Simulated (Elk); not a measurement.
# Electronic structure of magnetic CrPdO2

How do the spin channels of CrPdO2 fill?

Program: Elk 11.2.3 (patched build). Level of theory: PBE with U = 3.50 eV on Cr d; all-electron APW+lo, Dirac cores, scalar-relativistic bands. Results are calculated unless marked as measured.

## 1. The starting structure

It takes space group R-3m (No. 166, trigonal). The conventional cell has a = 2.944 Å, b = 2.944 Å, c = 18.058 Å, α = 90.00°, β = 90.00°, γ = 120.00°. Cr has 6 O at 1.97 Å nearest. Nearest to Pd lie 2 O at 2.01 Å. Nearest to O lie 3 Cr at 1.97 Å and 1 Pd at 2.01 Å. Farther neighbours and most contacts between anions are not listed.

The cell comes from a database of computed structures and need not be the stable phase.

## 2. Ground-state run

Bands and densities of states are read from a converged potential, so the magnetic state comes first.

This is the lowest of the starts that converged (antiferro q=(0,1/2,1/2) +-). Its cell is doubled, so bands are folded, the special points are those of the doubled cell and densities of states count per doubled cell.

Moments are seeded by fields in the spheres (the last three columns under atoms), set against the wanted direction and reduced each loop.

Input file elk.in:

```
tasks
  0

xctype
  20

rgkmax
  7.0

nempty
  8

swidth
  0.000735

reducebf
  0.6

epsengy
  1e-05

maxscl
  100

lmaxi
  3

spinpol
  .true.

sppath
  './'

avec
  2.78178322832 1.60606329560 11.37501297425
  -5.56356645664 3.21212659120 22.75002594850
  -2.78178322832 -1.60606329579 22.75002594850

atoms
  3
  'Cr.in'
  2
  0.5000000000 0.0000000000 0.5000000000   0.000000 0.000000 -0.300000
  0.5000000000 0.5000000000 0.5000000000   0.000000 0.000000 0.300000
  'Pd.in'
  2
  0.0000000000 0.0000000000 0.0000000000   0.000000 0.000000 0.000000
  0.0000000000 0.5000000000 0.0000000000   0.000000 0.000000 0.000000
  'O.in'
  4
  0.8886740900 0.0000000000 0.8886740900   0.000000 0.000000 0.000000
  0.8886740900 0.5000000000 0.8886740900   0.000000 0.000000 0.000000
  0.1113259100 0.0000000000 0.1113259100   0.000000 0.000000 0.000000
  0.1113259100 0.5000000000 0.1113259100   0.000000 0.000000 0.000000

ngridk
  10 5 10

dft+u
  1 1
  1 2 0.128623 0.000000
```

Started as:

```sh
$ OMP_NUM_THREADS=8 elk
```

Numbers of over 12 decimals in the logs are rounded to 6 here.

The log of the run:

```text
Warning(init1): few empty states an atom for a second variation :    8.000000000
 they are its basis, with spin, DFT+U, afieldc (12 by default), in Hartree-Fock and RDMFT; 30 and more for pressures
Warning(gndstate): forces or DFT+U at lmaxo under 8 : 6
  [figures from our tests cut]: type lmaxo 8 and lmaxapw 10

--- INFO.OUT ---
┌─────────────────────────┐
│ Elk code version 11.2.3 │
└─────────────────────────┘

All units are atomic (Hartree, Bohr, etc.)

┌─────────────────────────────────────────────────┐
│ Ground-state run starting from atomic densities │
└─────────────────────────────────────────────────┘

Lattice vectors :
   2.781783228       1.606063296       11.37501297
  -5.563566457       3.212126591       22.75002595
  -2.781783228      -1.606063296       22.75002595

Species : 1 (Cr)
 parameters loaded from : Cr.in
 name : chromium
 nuclear charge    :   -24.00000000
 electronic charge :    24.00000000
 atomic mass :    94783.09202
 muffin-tin radius :    2.242876965
 number of radial points in muffin-tin :    993
 inner part over the whole radius :   0.9901490982E-02
 number on inner part of muffin-tin    :    698
 approximate nuclear radius :   0.6987106690E-04
 number of mesh points to nuclear radius :    330
 atomic positions (lattice), magnetic fields (Cartesian) :
  1 :   0.00000000  0.00000000  0.00000000    0.00000000  0.00000000 -0.30000000
  2 :   0.00000000  0.50000000  0.00000000    0.00000000  0.00000000  0.30000000

Species : 2 (Pd)
 parameters loaded from : Pd.in
 name : palladium
 nuclear charge    :   -46.00000000
 electronic charge :    46.00000000
 atomic mass :    193991.7927
 muffin-tin radius :    2.215318780
 number of radial points in muffin-tin :    993
 inner part over the whole radius :   0.9928259364E-02
 number on inner part of muffin-tin    :    704
 approximate nuclear radius :   0.8586907259E-04
 number of mesh points to nuclear radius :    357
 atomic positions (lattice), magnetic fields (Cartesian) :
  1 :   0.50000000  0.00000000  0.50000000    0.00000000  0.00000000  0.00000000
  2 :   0.50000000  0.50000000  0.50000000    0.00000000  0.00000000  0.00000000

Species : 3 (O)
 parameters loaded from : O.in
 name : oxygen
 nuclear charge    :   -8.000000000
 electronic charge :    8.000000000
 atomic mass :    29165.12205
 muffin-tin radius :    1.433275229
 number of radial points in muffin-tin :    593
 inner part over the whole radius :   0.9934608249E-02
 number on inner part of muffin-tin    :    405
 approximate nuclear radius :   0.5115538663E-04
 number of mesh points to nuclear radius :    176
 atomic positions (lattice), magnetic fields (Cartesian) :
  1 :   0.38867409  0.00000000  0.38867409    0.00000000  0.00000000  0.00000000
  2 :   0.38867409  0.50000000  0.38867409    0.00000000  0.00000000  0.00000000
  3 :  -0.38867409  0.00000000 -0.38867409    0.00000000  0.00000000  0.00000000
  4 :  -0.38867409  0.50000000 -0.38867409    0.00000000  0.00000000  0.00000000

Total number of atoms per unit cell :    8
Total muffin-tin volume :    234.9363268
 ratio of muffin-tin to unit cell volume :   0.3852397445

Spin treatment :
 spin-polarised
 global magnetic field (Cartesian) :    0.000000000       0.000000000       0.000000000
 collinear magnetisation in z-direction

Number of Bravais lattice symmetries :    4
Number of crystal symmetries         :    8
Crystal has inversion symmetry
Real symmetric eigensolver will be used

k-point grid :     10     5    10
k-point offset :    0.000000000       0.000000000       0.000000000
k-point set is reduced with full crystal symmetry group
Total number of k-points :      156

Muffin-tin radius times maximum |G+k| :    7.000000000
 using average radius
Maximum |G+k| for APW functions       :    3.822658045
Maximum (1/2)|G+k|²                   :    7.306357266
Maximum |G| for potential and density :    12.00000000
Constant for pseudocharge density :    7
 order of it for each species :   14  14  14
 order of it for pair densities of each species (exact exchange by exxq0 0: 14) :   14  14   4
Radial integration step length :    1

G-vector grid sizes :     48    96    90
Number of G-vectors :    17759

Maximum angular momentum used for
 APW functions            :    8
 outer part of muffin-tin :    6
 inner part of muffin-tin :    3

Number of empty states         :     64
Total number of valence states :    218
Total number of core states    :     84

Third-order local-orbitals added for an l without core states : T
Total number of local-orbitals :    114

Exchange-correlation functional :     20     0     0
 Perdew-Burke-Ernzerhof, Phys. Rev. Lett. 77, 3865 (1996)
 gradient requirement :    1
 generalised gradient approximation (GGA)

DFT+U calculation
 fully localised limit (FLL)
 see Phys. Rev. B 52, R5467 (1995)
 species : 1 (Cr), l = 2, U =   0.12862300, J =   0.00000000

Smearing type :    3
 Fermi-Dirac
Smearing width :   0.7350000000E-03
Effective electronic temperature (K) :    232.0946432

Mixing type :    3
 Broyden mixing, J. Phys. A: Math. Gen. 17, L317 (1984)

Kohn-Sham potential initialised from atomic data

┌──────────────────────────────┐
│ Self-consistent loop started │
└──────────────────────────────┘

┌─────────────────┐
│ Loop number : 1 │
└─────────────────┘

Energies :
 Fermi                       :     0.253008
 sum of occupied eigenvalues :     -7414.5987561372
 electron kinetic            :      12936.813358846
 core electron kinetic       :      12356.452476470
 Coulomb                     :     -25015.357314732
 Coulomb potential           :     -19876.417385383
 nuclear-nuclear             :     -1573.9390703282
 electron-nuclear            :     -27046.180797552
 Hartree                     :      3604.7625531477
 Madelung                    :     -15077.148622041
 xc potential                :     -474.81100608599
 xc effective B-field        :    -0.194592
 external B-field            :      0.000000
 exchange                    :     -410.38381007111
 correlation                 :     -8.129255
 DFT+U                       :     0.287257
 electron entropic           :    -0.40676019089116E-03
 total energy                :     -12496.770170446
 (external B-field energy excluded from total)

Density of states at Fermi energy :    229.5711946
 (states/Hartree/unit cell)

Estimated indirect band gap :   0.3058441141E-03
 from k-point 102 to k-point 99
Estimated direct band gap   :   0.3583912326E-02
 at k-point 73

Charges :
 core                        :    84.00000000
 valence                     :    88.00000000
 interstitial                :    13.57446486
 muffin-tins (core leakage)
  species : 1 (Cr)
   atom 1                    :    22.30800633     ( -0.2194973003E-06)
   atom 2                    :    22.30800633     ( -0.2194973003E-06)
  species : 2 (Pd)
   atom 1                    :    42.33703718     ( -0.4907169568E-06)
   atom 2                    :    42.33703718     ( -0.4907169568E-06)
  species : 3 (O)
   atom 1                    :    7.283862033     (  0.5629685214E-06)
   atom 2                    :    7.283862033     (  0.5629685214E-06)
   atom 3                    :    7.283862033     (  0.5629685214E-06)
   atom 4                    :    7.283862033     (  0.5629685214E-06)
 total in muffin-tins        :    158.4255351
 total calculated charge     :    171.9901729
 total charge                :    172.0000000
 error                       :   0.9827141353E-02

Moments :
 interstitial                :  -0.2944116199E-16
 muffin-tins
  species : 1 (Cr)
   atom 1                    :    2.085047652
   atom 2                    :   -2.085047652
  species : 2 (Pd)
   atom 1                    :   0.3842856910E-01
   atom 2                    :  -0.3842856910E-01
  species : 3 (O)
   atom 1                    :   0.3029050528E-04
   atom 2                    :  -0.3029050528E-04
   atom 3                    :   0.3029050528E-04
   atom 4                    :  -0.3029050528E-04
 total in muffin-tins        :   0.1388456407E-16
 total moment                :  -0.1555659792E-16

[... earlier loops left out ...]

┌──────────────────┐
│ Loop number : 28 │
└──────────────────┘

Energies :
 Fermi                       :     0.290315
 sum of occupied eigenvalues :     -7405.4391567431
 electron kinetic            :      12967.501709302
 core electron kinetic       :      12354.661124088
 Coulomb                     :     -25044.362909035
 Coulomb potential           :     -19825.965872548
 nuclear-nuclear             :     -1573.9390703282
 electron-nuclear            :     -27155.379598032
 Hartree                     :      3684.9557593252
 Madelung                    :     -15131.379972761
 xc potential                :     -546.60523736433
 xc effective B-field        :    -0.369756
 external B-field            :      0.000000
 exchange                    :     -412.15007616833
 correlation                 :     -8.160427
 DFT+U                       :     0.350998
 electron entropic           :    -0.21013184371456E-03
 total energy                :     -12496.820915308
 (external B-field energy excluded from total)

Density of states at Fermi energy :    125.7271097
 (states/Hartree/unit cell)

Estimated indirect band gap :   0.1175088125E-03
 from k-point 66 to k-point 116
Estimated direct band gap   :   0.1308469703E-02
 at k-point 150

Charges :
 core                        :    84.00000000
 valence                     :    88.00000000
 interstitial                :    12.51524539
 muffin-tins (core leakage)
  species : 1 (Cr)
   atom 1                    :    22.49298334     ( -0.2195051731E-06)
   atom 2                    :    22.49298334     ( -0.2195051731E-06)
  species : 2 (Pd)
   atom 1                    :    43.95443210     ( -0.4991691611E-06)
   atom 2                    :    43.95443210     ( -0.4991691611E-06)
  species : 3 (O)
   atom 1                    :    6.647480934     (  0.5837724479E-06)
   atom 2                    :    6.647480934     (  0.5837724479E-06)
   atom 3                    :    6.647480934     (  0.5837724479E-06)
   atom 4                    :    6.647480934     (  0.5837724479E-06)
 total in muffin-tins        :    159.4847546
 total calculated charge     :    171.9916700
 total charge                :    172.0000000
 error                       :   0.8329986424E-02

Moments :
 interstitial                :   0.9302219293E-16
 muffin-tins
  species : 1 (Cr)
   atom 1                    :    2.781761516
   atom 2                    :   -2.781761516
  species : 2 (Pd)
   atom 1                    :  -0.1103857645E-01
   atom 2                    :   0.1103857645E-01
  species : 3 (O)
   atom 1                    :   0.3611323185E-02
   atom 2                    :  -0.3611323185E-02
   atom 3                    :   0.3611323185E-02
   atom 4                    :  -0.3611323185E-02
 total in muffin-tins        :   0.4432218481E-15
 total moment                :   0.5362440410E-15

┌──────────────────────────────┐
│ Self-consistent loop stopped │
└──────────────────────────────┘

Warning : forces or DFT+U at lmaxo under 8 : 6

Wrote STATE.OUT
```

Run time: 41 min. Hardware: 8 threads of Arm Neoverse V1, shared host; peak memory 1.4 GiB.

Spin moment in the muffin-tin sphere by atom:

```tsv
atom	spin moment in the muffin-tin sphere (μB)
Cr1	2.78
Cr2	-2.78
Pd3	-0.01
Pd4	0.01
O5	0.00
O6	0.00
O7	0.00
O8	0.00
```

Read from the output:

| Item | Value |
| --- | --- |
| density of states at the Fermi level | 4.620 states/eV/cell |
| moment between the spheres | 0 μB |
| magnetization | 0 μB |
| final state | antiferromagnetic |

## 3. Bands and density of states

The potential is kept. Point names follow a standard table for this cell's lattice and can differ from other conventions. The density of states is interpolated from the levels on the mesh (so its value at the Fermi level can differ from the smeared one of the ground-state run), and the bands are solved anew along a path of special points.

Edit elk.in of step 2 so:

```diff
@@ -1,3 +1,7 @@
 tasks
-  0
+  10
+  20
+  15
+  33
+  73
 
@@ -42,4 +46,4 @@
   2
-  0.5000000000 0.0000000000 0.5000000000   0.000000 0.000000 -0.300000
-  0.5000000000 0.5000000000 0.5000000000   0.000000 0.000000 0.300000
+  0.5000000000 0.0000000000 0.5000000000   0.000000 0.000000 -0.000300
+  0.5000000000 0.5000000000 0.5000000000   0.000000 0.000000 0.000300
   'Pd.in'
@@ -61 +65,22 @@
   1 2 0.128623 0.000000
+
+wplot
+  300 60 1
+  -0.35000 0.25000
+
+plot1d
+  7 84
+  0.00000000 0.00000000 0.00000000
+  0.00000000 -0.50000000 0.00000000
+  0.50000000 0.50000000 1.00000000
+  0.50000000 1.00000000 1.00000000
+  0.00000000 0.00000000 0.00000000
+  0.50000000 0.50000000 0.50000000
+  0.50000000 0.00000000 0.50000000
+
+plot3d
+  0 0 0
+  1 0 0
+  0 1 0
+  0 0 1
+  32 63 61
```

Started as:

```sh
$ OMP_NUM_THREADS=8 elk
```

The log of the run:

```text
┌─────────────────────────────────┐
│ Elk code version 11.2.3 started │
└─────────────────────────────────┘

Info(readinput): the functional depends on the density's gradient
 muffin-tin radial points multiplied by    2.00000
 (not where nrmtscf is given)

┌───────────────────┐
│ Current task : 10 │
└───────────────────┘
Info(checkmt): changed muffin-tin radius of species 1 (Cr) from   2.4000 to   2.2429
Info(checkmt): changed muffin-tin radius of species 2 (Pd) from   2.6000 to   2.2153
Info(checkmt): changed muffin-tin radius of species 3 (O) from   1.8000 to   1.4333

Info(findsymcrys): atomic basis shift (lattice) :
  0.5000000000       0.000000000      0.5000000000
See GEOMETRY.OUT for new atomic positions

Info(writedos):
 Total density of states written to TDOS.OUT

 Partial density of states written to PDOS_Sss_Aaaaa.OUT
 for all species and atoms

 Spin-quantisation axis :    0.000000000       0.000000000       1.000000000

 Eigenvalues of a random matrix symmetrised with the site
 symmetries in the Yₗₘ basis written to ELMIREP.OUT for all
 species and atoms. Degenerate eigenvalues correspond to
 irreducible representations of each site symmetry group

 Interstitial density of states written to IDOS.OUT

 Fermi energy is at zero in plots

 DOS units are states/Hartree/unit cell

┌───────────────────┐
│ Current task : 20 │
└───────────────────┘

Info(bandstr):
 Band structure plot written to BAND.OUT

 Fermi energy is at zero in plot

 Vertex location lines written to BANDLINES.OUT

┌───────────────────┐
│ Current task : 15 │
└───────────────────┘

Warning(init1): few empty states an atom for a second variation :    8.000000000
 they are its basis, with spin, DFT+U, afieldc (12 by default), in Hartree-Fock and RDMFT; 30 and more for pressures

Info(writelsj):
 muffin-tin L, S and J expectation values written to LSJ.OUT

┌───────────────────┐
│ Current task : 33 │
└───────────────────┘

Info(rhoplot): 3D density plot written to RHO3D.OUT

┌───────────────────┐
│ Current task : 73 │
└───────────────────┘

Info(vecplot):
 3D magnetisation density written to MAG3D.OUT

┌──────────────────┐
│ Elk code stopped │
└──────────────────┘
```

The job ended after 4.7 min (8 threads; peak memory 1.7 GiB).

The electronic bands at the labelled points (eV, zero at the Fermi level; # counts the bands kept):

```tsv
point	up #22	up #23	up #24	up #25	down #22	down #23	down #24	down #25
Γ	-1.17	-1.13	-0.34	0.64	-1.17	-1.13	-0.34	0.64
halfway	-1.37	-1.14	-1.07	0.57	-1.37	-1.14	-1.07	0.57
Z	-1.52	-0.95	0.34	0.61	-1.52	-0.95	0.34	0.61
0.44 of the way	-1.44	-1.01	0.50	0.58	-1.44	-1.01	0.50	0.58
D	-1.31	-1.09	0.52	0.71	-1.31	-1.09	0.52	0.71
0.47 of the way	-1.25	-1.05	-0.80	0.58	-1.25	-1.05	-0.80	0.58
B	-0.61	-0.61	-0.35	0.85	-0.61	-0.61	-0.35	0.85
0.56 of the way	-0.93	-0.91	-0.35	0.71	-0.93	-0.91	-0.35	0.71
Γ	-1.17	-1.13	-0.34	0.64	-1.17	-1.13	-0.34	0.64
halfway	-1.14	-0.83	-0.66	-0.09	-1.14	-0.83	-0.66	-0.09
A	-1.34	-1.33	-0.90	-0.60	-1.34	-1.33	-0.90	-0.60
halfway	-1.07	-1.06	-0.25	-0.22	-1.07	-1.06	-0.25	-0.22
E	-0.35	-0.34	0.75	0.78	-0.35	-0.34	0.75	0.78
```

The density of states has structure finer than the step of the table below, so its rows give means over 0.5 eV, whole bins alone (the curve runs from -9.52 to 6.75 eV). Peaks (eV: height): up = down -2.01: 6.90, -1.63: 6.97, -1.31: 6.60, -1.03: 5.10; Cr1 d up -5.33: 0.534, -2.01: 2.92, 2.61: 1.47, 2.99: 1.71; Cr1 d down 3.59: 1.80, 3.97: 2.91, 4.84: 2.60; Pd3 d up -2.29: 1.01, -1.63: 2.25, -1.31: 2.10, 0.60: 1.08; Pd3 d down -2.01: 1.35, -1.69: 1.67, -1.31: 2.18, -0.98: 1.63.

The density of states by energy, zero at the Fermi level; means over each step; values in states/eV/cell:

```tsv
energy (eV)	up = down	Cr1 d up	Cr1 d down	Pd3 d up	Pd3 d down	O5 p up	O5 p down
-8.5	0	0	0	0	0	0	0
-8.0	0.0880	0.00843	0.00170	0.00337	0.00622	0.00585	0.0106
-7.5	1.25	0.137	0.0219	0.0461	0.0789	0.0911	0.143
-7.0	2.65	0.277	0.0569	0.135	0.0976	0.257	0.257
-6.5	2.58	0.203	0.0650	0.109	0.114	0.241	0.283
-6.0	1.93	0.179	0.0690	0.0708	0.0613	0.211	0.195
-5.5	3.47	0.364	0.132	0.138	0.147	0.372	0.374
-5.0	3.52	0.346	0.209	0.149	0.117	0.451	0.358
-4.5	3.99	0.255	0.124	0.270	0.264	0.452	0.412
-4.0	3.32	0.186	0.0755	0.194	0.219	0.416	0.362
-3.5	2.39	0.109	0.0257	0.442	0.449	0.162	0.154
-3.0	2.57	0.113	0.0128	0.667	0.644	0.0974	0.104
-2.5	2.73	0.725	0.0182	0.591	0.691	0.0542	0.0536
-2.0	5.54	2.10	0.0414	0.915	1.09	0.126	0.154
-1.5	6.04	0.944	0.0670	1.92	1.65	0.132	0.159
-1.0	4.26	0.416	0.0502	1.37	1.38	0.105	0.129
-0.5	1.31	0.0973	0.00918	0.427	0.462	0.0303	0.0444
0.0	0.841	0.0423	0.0123	0.262	0.283	0.0204	0.0233
0.5	1.51	0.0810	0.0420	0.530	0.467	0.0426	0.0392
1.0	0.0262	0.00127	6.4e-4	0.00958	0.00796	8.7e-4	7.1e-4
1.5	0	0	0	0	0	0	0
2.0	0.0194	0.00890	0.00182	6.5e-4	0.00138	2.2e-4	3.4e-4
2.5	1.90	0.908	0.228	0.0635	0.0915	0.0231	0.0516
3.0	3.14	1.14	0.803	0.0904	0.103	0.0640	0.106
3.5	2.90	0.377	1.36	0.0956	0.0774	0.0676	0.0770
4.0	4.02	0.259	2.40	0.0944	0.0815	0.111	0.0903
4.5	2.13	0.106	1.19	0.0435	0.0705	0.0648	0.0715
5.0	3.06	0.0441	1.74	0.0903	0.0774	0.162	0.0960
5.5	0.699	0.00741	0.230	0.0379	0.0309	0.0294	0.0198
6.0	0.193	0.00161	0.0236	0.0104	0.0105	0.00481	0.00407
```

## 4. Outcome

```
state          : antiferromagnetic
largest moment : 2.78 μB
```

Right at the Fermi level (the table gives means over its steps) the density of states is 0.90 states/eV a cell for spin up and 0.90 for spin down. Within the window shown, the centres of the Cr1 d states of the two spins lie 4.3 eV apart, a rough measure of the splitting of the spins, to which the U adds. The state is the lowest of the starts that converged. These are Kohn–Sham levels without spin–orbit coupling. With a GGA and lmaxo under 10 this build's totals carry angular errors that reach some ten meV an atom in oxides, so smaller differences are in doubt.

[Logs and program files are shortened in this print: banners, set-up blocks, solver, clock and traceback lines can be left out without a mark of their own.]

[Logs are printed without paths, hosts, clocks, repeated set-up lines and the standing remarks that a program may print on its own settings, such as how far it seeks lower states.]

[Hosts, paths, dates, database ids (printed as entryN), source tags and the programs' standing remarks are cut or masked in the printed files.]

[Where a cell is said to come from a database of computed structures, the database is the Materials Project.]
